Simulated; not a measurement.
# Starting-point dependence of the GW gap of ZrTiO4 (P2_12_12)

One-shot GW is not self-consistent; how far does the start matter for ZrTiO4 (P2_12_12)?

Program: an electronic-structure code. Level of theory: G0W0 on several functionals, plane waves, PAW. Results are calculated unless marked as measured.

In doubt: masses and optical values from hybrid runs of this build are listed as unsure (step 4), which bears on the screening that GW takes from such a start.

### Step 1. Set-up

Symmetry: P2_12_12, No. 18, orthorhombic system. The conventional cell has a = 4.743 Å, b = 5.104 Å, c = 5.651 Å, α = 90.00°, β = 90.00°, γ = 90.00°. Nearest to Zr lie 6 O at 2.03 to 2.21 Å. Nearest to Ti lie 6 O at 1.90 to 2.06 Å. Nearest to O lie 2 Ti at 1.90 to 2.02 Å and 1 Zr at 2.21 Å. O has 2 Zr at 2.03 to 2.06 Å and 1 Ti at 2.06 Å nearest. Farther neighbours and most contacts between anions are not listed.

The cell and positions are those that the Materials Project relaxed with its own functionals (PBE, PBE+U or r2SCAN), kept fixed.

### Step 2. G0W0 on LDA

G0W0 replaces the xc potential by the self-energy, built once from these orbitals. Only a window of levels is corrected, while the sums run over the empty bands that the input names. This step takes PAW set soft_1 files.

This step: G0W0 on LDA, plane waves, PAW; PAW set soft_1.

input.yaml

```yaml
crystal:
  lattice:
    - [4.74274337, 0.0, 0.0]
    - [0.0, 5.10380047, 0.0]
    - [0.0, 0.0, 5.65073233]
  atoms:
    - { symbol: Zr, position: [0.0, 0.5, 0.42203222] }
    - { symbol: Zr, position: [0.5, 0.0, 0.57796778] }
    - { symbol: Ti, position: [0.0, 0.0, 0.07107427] }
    - { symbol: Ti, position: [0.5, 0.5, 0.92892573] }
    - { symbol: O, position: [0.73671485, 0.17688986, 0.87517424] }
    - { symbol: O, position: [0.76328515, 0.67688986, 0.12482576] }
    - { symbol: O, position: [0.23671485, 0.32311014, 0.12482576] }
    - { symbol: O, position: [0.26328515, 0.82311014, 0.87517424] }
    - { symbol: O, position: [0.28320287, 0.33981253, 0.64871139] }
    - { symbol: O, position: [0.21679713, 0.83981253, 0.35128861] }
    - { symbol: O, position: [0.78320287, 0.16018747, 0.35128861] }
    - { symbol: O, position: [0.71679713, 0.66018747, 0.64871139] }
kpoints:
  mp_grid: { grid: [2, 2, 2] }
hamiltonian:
  xc: lda
  pseudopotentials: { kind: paw, paw: { folder: soft_1 }, xc_functional: pbe }
scf:
  occupations: { method: fixed }
gw:
  n_empty_bands: 310
  ecut_chi: 100
  qp_bands: [v4, c4]
  qp_kpoints: band_edges
  screening: { model: contour_deformation }
```

Launch:

```
$ dft run input.yaml --threads 2 --pin off --max-ram 92160MiB --backend cuda --events-out ev --progress --plain --runs-dir out --devices 1 --max-vram 13GiB
```

Numbers of over 12 decimals in the logs are rounded to 6 here.

Log:

```text
GPUs: using 1 of 1 available (devices: 1).
Engine: dft, x86_64-unknown-linux-gnu
Pseudopotentials: kind: paw
Pseudopotential: Zr, paw, valence charge 12, recommended cutoff 420 eV (normal), soft_1/Zr.paw
Pseudopotential: Ti, paw, valence charge 12, recommended cutoff 420 eV (normal), soft_1/Ti.paw
Pseudopotential: O, paw, valence charge 6, recommended cutoff 420 eV (normal), soft_1/O.paw
Functional definition: SPW92
  exchange = slater_x
  correlation = pw_c
device memory: the entry about to start is reckoned to put 1.7 GiB on a device that reports 59.1 GiB free (of which the cap on the GPU budget leaves the run 13.0 GiB)
GPU FFT provider: cuFFT
GPU libraries: cuBLAS 13.8.2, cuFFT 12.4.0, cuSOLVER 12.3.4
Crystal: 12 atoms, lattice volume = 136.782 Å³
Basis set: ecut = 420 eV, 2673 PW (Γ)
Bands: 60, of which v1, the nominal top of the filled ones, is band 48 counted from 1 (47 counted from 0)
Symmetry: 4 space group operations
Space group: P21212 (ITA 18), of the structure as read, at distance tolerance 5.2e-5 Å
k-points: 8
Non-local potential: Zr, projectors of the file, l = 0: 3, l = 1: 2, l = 2: 2, l = 3: 1
Non-local potential: Ti, projectors of the file, l = 0: 3, l = 1: 2, l = 2: 3, l = 3: 1
Non-local potential: O, projectors of the file, l = 0: 2, l = 1: 2, l = 2: 1
PAW form: soft (Blöchl's): semilocal exchange-correlation on the pseudo side does not see the compensation charge
PAW frozen core: Zr, regenerated for the run's functional, and the local potential with it (the file was generated under x = pbe(κ = 0.804, μ = 0.219515), c = pbe(β = 0.066725))
PAW frozen core: Ti, regenerated for the run's functional, and the local potential with it (the file was generated under x = pbe(κ = 0.804, μ = 0.219515), c = pbe(β = 0.066725))
PAW frozen core: O, regenerated for the run's functional, and the local potential with it (the file was generated under x = pbe(κ = 0.804, μ = 0.219515), c = pbe(β = 0.066725))
PAW one-centre angular grid: Zr, 590 points (default); XC on 64 Gauss nodes
PAW one-centre angular grid: Ti, 590 points (default); XC on 64 Gauss nodes
PAW one-centre angular grid: O, 110 points (default); XC on 64 Gauss nodes
Initial density: superposition of atomic densities (chi_scale 0.1, normalization cell, long waves kept (reshape's long-wave potential 0.06 eV rms))
Initial wavefunctions: pseudopotential atomic-orbital guess
GPU buffer pool allocated for 46080 grid points (all kernels)
GPU transforms: local potential and band sums: pruned to the plane-wave sphere, on 32×36×40
Functional: x = slater, c = lda
SCF iter   1: F=—  HF=-17517.770830 eV  |F-HF|=—  |Δ(HF+E_count)|=         —  Δρ=5.67e-2  dr2=4.55e0  ethr=3.10e-3  ⟨swp⟩=3.4  Hψ=1424  notcnv=0  defer=38
preconditioner: auto → Resta (q_TF=auto, 2.572 Å⁻¹)  ε∞=5.3  [insulator: Δε(μ)=2.920 eV  Ē_g=13.421 eV  n_scr=34 (ndim 8)  ℏωp=27.7 eV  f_vac=0.000  ε∞_Penn≈5.3]
SCF iter   2: F=—  HF=-17517.146432 eV  |F-HF|=—  |Δ(HF+E_count)|=   6.24e-1  Δρ=3.27e-2  dr2=1.16e0  ethr=3.10e-3  ⟨swp⟩=2.4  Hψ=828  notcnv=0  defer=47
SCF iter   3: F=—  HF=-17516.979978 eV  |F-HF|=—  |Δ(HF+E_count)|=   1.66e-1  Δρ=1.96e-2  dr2=6.07e-1  ethr=1.21e-3  ⟨swp⟩=2.0  Hψ=676  notcnv=0  defer=49
SCF iter   4: F=—  HF=-17516.874240 eV  |F-HF|=—  |Δ(HF+E_count)|=   1.06e-1  Δρ=6.72e-3  dr2=6.27e-2  ethr=6.32e-4  ⟨swp⟩=2.0  Hψ=751  notcnv=0  defer=59
SCF iter   5: F=—  HF=-17516.866661 eV  |F-HF|=—  |Δ(HF+E_count)|=   7.58e-3  Δρ=2.62e-3  dr2=7.69e-3  ethr=6.53e-5  ⟨swp⟩=2.2  Hψ=685  notcnv=0  defer=80
SCF iter   6: F=—  HF=-17516.866894 eV  |F-HF|=—  |Δ(HF+E_count)|=   2.33e-4  Δρ=6.08e-4  dr2=5.70e-4  ethr=8.01e-6  ⟨swp⟩=2.5  Hψ=729  notcnv=0  defer=80
SCF iter   7: F=—  HF=-17516.866983 eV  |F-HF|=—  |Δ(HF+E_count)|=   8.93e-5  Δρ=1.91e-4  dr2=5.50e-5  ethr=5.94e-7  ⟨swp⟩=2.0  Hψ=625  notcnv=0  defer=80
SCF iter   8: F=—  HF=-17516.866994 eV  |F-HF|=—  |Δ(HF+E_count)|=   1.09e-5  Δρ=3.68e-5  dr2=1.78e-6  ethr=5.73e-8  ⟨swp⟩=2.0  Hψ=601  notcnv=0  defer=46
SCF iter   9: F=—  HF=-17516.866995 eV  |F-HF|=—  |Δ(HF+E_count)|=   6.04e-7  Δρ=8.59e-6  dr2=1.06e-7  ethr=1.86e-9  ⟨swp⟩=2.2  Hψ=685  notcnv=0  defer=46
SCF iter  10: F=-17516.866995 eV  HF=-17516.866995 eV  |F-HF|=1.27e-9  |Δ(HF+E_count)|=   4.00e-9  Δρ=1.72e-6  dr2=3.25e-9  ethr=1.04e-10  ⟨swp⟩=10.5  Hψ=1559  notcnv=0
SCF 1 converged in 10 iterations: F = -17516.866995 eV  dr2 = 3.25e-9
  greatest PAW one-centre occupation: 0.998 electrons in one spin orbital (limit 2), on the Ti atom at site 3 (counted from 0), in its partial waves of l = 0
device memory: the entry about to start is reckoned to put 2.1 GiB on a device that reports 62.8 GiB free (of which the cap on the GPU budget leaves the run 13.0 GiB)
NSCF: frozen V_eff on 8 k-points
the band table was solved once the SCF had ended and its energy, with any forces and stress, was formed, with the checks that follow a solve (1749 applications of the Hamiltonian). They found nothing against the state; the energy, forces and stress were not computed again (output.eigenvalues in the input reference)
device memory: the entry about to start is reckoned to put 3.0 GiB on a device that reports 62.7 GiB free (of which the cap on the GPU budget leaves the run 13.0 GiB)
NSCF: frozen V_eff on 8 k-points
G₀W₀ screening: q 1/8
[... further progress lines ...]
SCF converged after 10 iterations
Free energy (F): -17516.866995 eV
Harris-Foulkes:  -17516.866995 eV  (|F-HF|=1.27e-9)
Internal energy: -17516.866995 eV  (E = F + TS)
E sigma→0 (E₀):  -17516.866995 eV
Fermi energy:    8.631895 eV
--- Per-component energies (eV) ---
  E_band       = -636.977451
  E_kinetic    = 2527.571745
  E_local      = -5804.372300  (includes V_loc(G=0)·N_el)
  E_nonlocal   = 707.974579
  E_hartree    = 2100.580963
  E_xc         = -1102.569337
  E_vxc        = -1381.682450  (∫ρ·V_xc dr)
  E_paw        = -8911.436146  (= ΣΔE_a)
  E_vpaw       = -887.637304  (= ΣTr[D̂ρ^β])
  E_aug_tail   = 0.006144  (compensation charges beyond the density's cutoff)
  E_ewald      = -7036.790716
  E_core_change = 2.168073  (= ΣΔE_core)
  E_smearing   = -0.000000  (= −TS)
  E_closure    = -0.000000  (closes the sum)
  Σ components = -17516.866995   (vs F -17516.866995, Δ=0.00e0)
--- Band table (eV; the first three rows and the last of 8) ---
  k-point 0: bands = [... 44 lower, 8.1738, 8.3120, 8.5797, 8.6319, 11.2934, 11.6139, 11.6778, 12.1843, ... 8 higher]
  k-point 1: bands = [... 44 lower, 7.7204, 7.7817, 8.4861, 8.5785, 11.3696, 11.8181, 11.9626, 12.1276, ... 8 higher]
  k-point 2: bands = [... 44 lower, 8.2187, 8.2187, 8.4812, 8.4812, 11.3928, 11.3928, 12.2346, 12.2346, ... 8 higher]
  k-point 7: bands = [... 44 lower, 7.8894, 7.8894, 7.9188, 7.9188, 11.7864, 11.7864, 11.8253, 11.8253, ... 8 higher]
--- G₀W₀: contour deformation, 6 samples at zero and on the imaginary axis and 1 off it, 8 q-points, 310 empty bands' worth ---
  eigenvalues of the whole cell's RPA ε∞ on this k-mesh (on a slab, of 1 + 4πα/V) = 5.8715, 6.4951, 6.7057; static W/v taken at q = 0 is 0.156349
  gw.qp_kpoints: band_edges: 8 of 8 stored k-points solved, in 1 pass; an edge of the gap read off the rows below is read off those points alone
    ik  band        ε_KS         Σx   Σc(E_QP)       V_xc       Z   E_QP_lin       E_QP  E_QP is
     0    45      8.1738   -25.8516     4.5376   -21.2349  0.7296     8.0946     8.0948  root
     0    46      8.3120   -25.6281     4.7964   -20.6759  0.7263     8.1557     8.1562  root
     0    47      8.5797   -25.8278     4.8993   -20.7612  0.7293     8.4120     8.4125  root
     0    48      8.6319   -25.7071     4.7103   -20.9337  0.7206     8.5687     8.5688  root
     0    49     11.2934   -13.2612    -7.2745   -22.2356  0.7181    13.0695    12.9933  root
     0    50     11.6139   -13.7267    -7.0810   -22.4512  0.7128    13.3350    13.2574  root
     0    51     11.6778   -13.5824    -6.7209   -21.9230  0.7230    13.3647    13.2974  root
     0    52     12.1843   -14.4348    -7.1760   -23.2319  0.6991    13.8982    13.8055  root
     1    45      7.7204   -26.2409     4.9479   -21.0992  0.7296     7.5258     7.5265  root
     1    46      7.7817   -25.3013     4.7407   -20.4572  0.7181     7.6781     7.6783  root
     1    47      8.4861   -25.6357     4.8205   -20.7167  0.7191     8.3875     8.3876  root
     1    48      8.5785   -25.8245     4.7856   -20.8956  0.7280     8.4348     8.4352  root
     1    49     11.3696   -13.3989    -7.2454   -22.3356  0.7165    13.1375    13.0609  root
     1    50     11.8181   -14.3805    -7.0088   -23.0167  0.7058    13.5275    13.4454  root
     1    51     11.9626   -14.3339    -6.7396   -22.6970  0.7142    13.6589    13.5861  root
     1    52     12.1276   -13.5191    -6.9427   -22.0772  0.7146    13.8187    13.7430  root
     2    45      8.2187   -25.3067     4.5463   -20.6908  0.7224     8.1490     8.1491  root
     2    46      8.2187   -25.3067     4.5463   -20.6908  0.7224     8.1490     8.1491  root
     2    47      8.4812   -25.7873     4.8244   -20.8261  0.7262     8.3441     8.3444  root
     2    48      8.4812   -25.7873     4.8244   -20.8261  0.7262     8.3441     8.3444  root
     2    49     11.3928   -13.3321    -6.9357   -21.9007  0.7206    13.0949    13.0257  root
     2    50     11.3928   -13.3321    -6.9357   -21.9007  0.7206    13.0949    13.0257  root
     2    51     12.2346   -14.1735    -7.0143   -22.7997  0.7053    13.9302    13.8465  root
     2    52     12.2346   -14.1735    -7.0143   -22.7997  0.7053    13.9302    13.8465  root
[...]
7    45      7.8894   -25.4648     4.7413   -20.5803  0.7222     7.7458     7.7462  root
     7    46      7.8894   -25.4648     4.7413   -20.5803  0.7222     7.7458     7.7462  root
     7    47      7.9188   -25.1897     4.8322   -20.2084  0.7185     7.7693     7.7698  root
     7    48      7.9188   -25.1897     4.8322   -20.2084  0.7185     7.7693     7.7698  root
     7    49     11.7864   -13.7080    -7.1889   -22.5345  0.7099    13.5061    13.4239  root
     7    50     11.7864   -13.7080    -7.1889   -22.5345  0.7099    13.5061    13.4239  root
     7    51     11.8253   -13.6414    -6.9511   -22.2203  0.7155    13.5286    13.4531  root
     7    52     11.8253   -13.6414    -6.9511   -22.2203  0.7155    13.5286    13.4531  root
```

Run time: 16 s. Hardware: 1 × NVIDIA H100 80GB HBM3 (shared by 6 runs) with 2 threads of AMD EPYC 7R13 (Zen 3), shared host; peak memory 1.4 GiB.

In the SCF lines HF is the Harris–Foulkes energy and dr2 the Hartree energy of the density residual, in eV; the loop may stop once dr2 is under the threshold and the program's other checks hold. Hψ counts applications of the Hamiltonian.

Numbers from this step:

```yaml
bands_summed: 358
rpa_eps_infinity_on_this_mesh_eigenvalues: 5.871, 6.495, 6.706
plane_waves_in_the_screening_matrix: 303
q_points_in_the_mesh: 8
g0w0_gap_on_the_mesh: 4.425 eV
k_of_the_valence_top: 0, 0, 0
k_of_the_conduction_bottom: 0, 0, 0
starting_gap_on_the_mesh: 2.662 eV
z_at_the_valence_top: 0.7206
z_at_the_conduction_bottom: 0.7181
least_direct_g0w0_gap_on_the_computed_points: 4.425 eV
```

The gap on the mesh goes from 2.66 eV to 4.42 eV, a correction of +1.76 eV. Between the two edge states, bare exchange in place of the xc potential would open the gap by 13.75 eV, and correlation takes back 11.98 eV.

### Step 3. G0W0 on r2SCAN

The same correction from a different start measures what one shot leaves open.

This step: G0W0 on r2SCAN, plane waves, PAW; PAW set soft_1.

input.yaml, as its differences from that of step 2:

```diff
@@ -21,4 +21,4 @@
 hamiltonian:
-  xc: lda
-  pseudopotentials: { kind: paw, paw: { folder: soft_1 }, xc_functional: pbe }
+  xc: r2scan
+  pseudopotentials: { kind: paw, paw: { folder: soft_1 } }
 scf:
```

Log:

```text
GPUs: using 1 of 1 available (devices: 1).
[...]
GPU FFT provider: cuFFT
GPU libraries: cuBLAS 13.8.2, cuFFT 12.4.0, cuSOLVER 12.3.4
Crystal: 12 atoms, lattice volume = 136.782 Å³
Basis set: ecut = 500 eV, 3499 PW (Γ), exchange–correlation on 144×160×180 points (64 copies of the dense FFT grid, shifted against one another)
Bands: 60, of which v1, the nominal top of the filled ones, is band 48 counted from 1 (47 counted from 0)
Symmetry: 4 space group operations
[...]
k-points: 8
[...]
GPU buffer pool allocated for 64800 grid points (all kernels)
[...]
SCF iter   1: F=—  HF=-17968.517445 eV  |F-HF|=—  |Δ(HF+E_count)|=         —  Δρ=7.56e-2  dr2=8.48e0  dr2_τ=1.33e0  ethr=3.10e-3  ⟨swp⟩=3.9  Hψ=1457  notcnv=0  defer=40
[...]
SCF iter  10: F=-17968.472011 eV  HF=-17968.472011 eV  |F-HF|=2.91e-10  |Δ(HF+E_count)|=   3.08e-8  Δρ=1.55e-6  dr2=2.99e-9  dr2_τ=4.41e-10  ethr=1.04e-10  ⟨swp⟩=10.9  Hψ=1591  notcnv=0
SCF 1 converged in 10 iterations: F = -17968.472011 eV  dr2 = 2.99e-9
[...]
NSCF: frozen V_eff on 8 k-points
[...]
G₀W₀ screening: q 1/8
[... further progress lines ...]
SCF converged after 10 iterations
Free energy (F): -17968.472011 eV
[...]
Internal energy: -17968.472011 eV  (E = F + TS)
E sigma→0 (E₀):  -17968.472011 eV
Fermi energy:    8.657350 eV
[...]
--- Band table (eV; the first three rows and the last of 8) ---
  k-point 0: bands = [... 44 lower, 8.1873, 8.3413, 8.5951, 8.6574, 11.7715, 12.0586, 12.1348, 12.6017, ... 8 higher]
  k-point 1: bands = [... 44 lower, 7.7242, 7.8178, 8.5055, 8.6026, 11.8456, 12.2423, 12.3886, 12.6043, ... 8 higher]
  k-point 2: bands = [... 44 lower, 8.2596, 8.2596, 8.5128, 8.5128, 11.8702, 11.8702, 12.6915, 12.6915, ... 8 higher]
  k-point 7: bands = [... 44 lower, 7.9093, 7.9093, 7.9435, 7.9435, 12.2345, 12.2345, 12.2964, 12.2964, ... 8 higher]
[...]
0    45      8.1873   -26.1557     4.5368   -21.6535  0.7447     8.2219     8.2219  root
     0    46      8.3413   -25.6468     4.7193   -20.8767  0.7390     8.2905     8.2905  root
     0    47      8.5951   -25.9926     4.8398   -21.1205  0.7436     8.5628     8.5628  root
     0    48      8.6574   -25.8975     4.6955   -21.2686  0.7345     8.7238     8.7239  root
     0    49     11.7715   -13.1469    -7.0628   -21.5232  0.7271    13.1220    13.0850  root
     0    50     12.0586   -13.5867    -6.9203   -21.8207  0.7222    13.4122    13.3723  root
     0    51     12.1348   -13.5382    -6.5920   -21.4200  0.7314    13.4595    13.4245  root
     0    52     12.6017   -14.2748    -6.9796   -22.6053  0.7110    14.0008    13.9526  root
[...]
7    49     12.2345   -13.6078    -7.0066   -21.9307  0.7195    13.5926    13.5508  root
     7    50     12.2345   -13.6078    -7.0066   -21.9307  0.7195    13.5926    13.5508  root
     7    51     12.2964   -13.5350    -6.7798   -21.6101  0.7248    13.6299    13.5918  root
     7    52     12.2964   -13.5350    -6.7798   -21.6101  0.7248    13.6299    13.5918  root
```

It took 16 s on 1 × NVIDIA H100 80GB HBM3 (shared by 6 runs) with 2 threads; peak memory 1.6 GiB.

Numbers from this step:

* bands summed: 358
* RPA ε∞ on this mesh (eigenvalues): 5.087, 5.599, 5.725
* plane waves in the screening matrix: 303
* q-points in the mesh: 8
* G0W0 gap on the mesh: 4.361 eV
* k of the valence top: 0, 0, 0
* k of the conduction bottom: 0, 0, 0
* starting gap on the mesh: 3.114 eV
* Z at the valence top: 0.7345
* Z at the conduction bottom: 0.7271
* least direct G0W0 gap on the computed points: 4.361 eV

Against the run with 2×2×2 mesh, 310 empty bands, screening to 100 eV, PAW set soft_1 files on LDA, the gap moves by −0.06 eV, while the start moved by +0.45 eV.

### Step 4. G0W0 on HSE06

This step: G0W0 on HSE06, plane waves, PAW; PAW set soft_1.

input.yaml, as its differences from that of step 3:

```diff
@@ -21,3 +21,3 @@
 hamiltonian:
-  xc: r2scan
+  xc: hse06
   pseudopotentials: { kind: paw, paw: { folder: soft_1 } }
```

Log:

```text
exact exchange: scf.exx.singularity resolves to wigner_seitz, which cuts the screened interaction at the faces of the exchange supercell's Wigner-Seitz cell, so that each pair interacts once, at the shortest of its separations (the periodic images that this leaves out come, for a point-like exchange hole, to about 0.007 eV on a filled level). The cut falls within the interaction's reach, and what an exchange supercel [...]
GPUs: using 1 of 1 available (devices: 1).
[...]
0    51     12.6570   -12.9946    -6.1307   -19.9672  0.7661    13.5085    13.4989  root
     0    52     13.2306   -13.8639    -6.4422   -21.1796  0.7488    14.1164    14.1041  root
[...]
7    49     12.8247   -13.1241    -6.4239   -20.3870  0.7572    13.6743    13.6637  root
     7    50     12.8247   -13.1241    -6.4239   -20.3870  0.7572    13.6743    13.6637  root
     7    51     12.8534   -13.0207    -6.2865   -20.1415  0.7604    13.6978    13.6877  root
     7    52     12.8534   -13.0207    -6.2865   -20.1415  0.7604    13.6978    13.6877  root
[key lines of the parts left out:]
Free energy (F): -17927.633647 eV
Fermi energy:    7.995451 eV
```

Run time: 50 s. Hardware: 1 × NVIDIA H100 80GB HBM3 (shared by 6 runs) with 2 threads; peak memory 1.7 GiB; 52 s of CPU time.

This step gave:

```
bands summed                                 : 358
RPA ε∞ on this mesh (eigenvalues)            : 4.293, 4.630, 4.674
plane waves in the screening matrix          : 303
G0W0 gap on the mesh                         : 4.753 eV
k of the valence top                         : 0, 0, 0
k of the conduction bottom                   : 0, 0, 0
starting gap on the mesh                     : 4.323 eV
least direct G0W0 gap on the computed points : 4.753 eV
```

Against the run with 2×2×2 mesh, 310 empty bands, screening to 100 eV, PAW set soft_1 files on r2SCAN, the gap moves by +0.39 eV, while the start moved by +1.21 eV.

(Part 1 of 2 ends here.)

[Paths, hosts, dates, memory and timing lines, banners, echoed tables and standing remarks are left out of the program output.]

[Logs are printed without paths, hosts, clocks, repeated set-up lines and the standing remarks that a program may print on its own settings, such as how far it seeks lower states.]

[Runs of the session that timed out or met a known fault of the program may be left out.]

[Cells called generated may have been cut or substituted from an entry of the Crystallography Open Database or the Materials Project.]

[Hosts, paths, dates, database ids (printed as entryN), source tags and the programs' standing remarks are cut or masked in the printed files.]
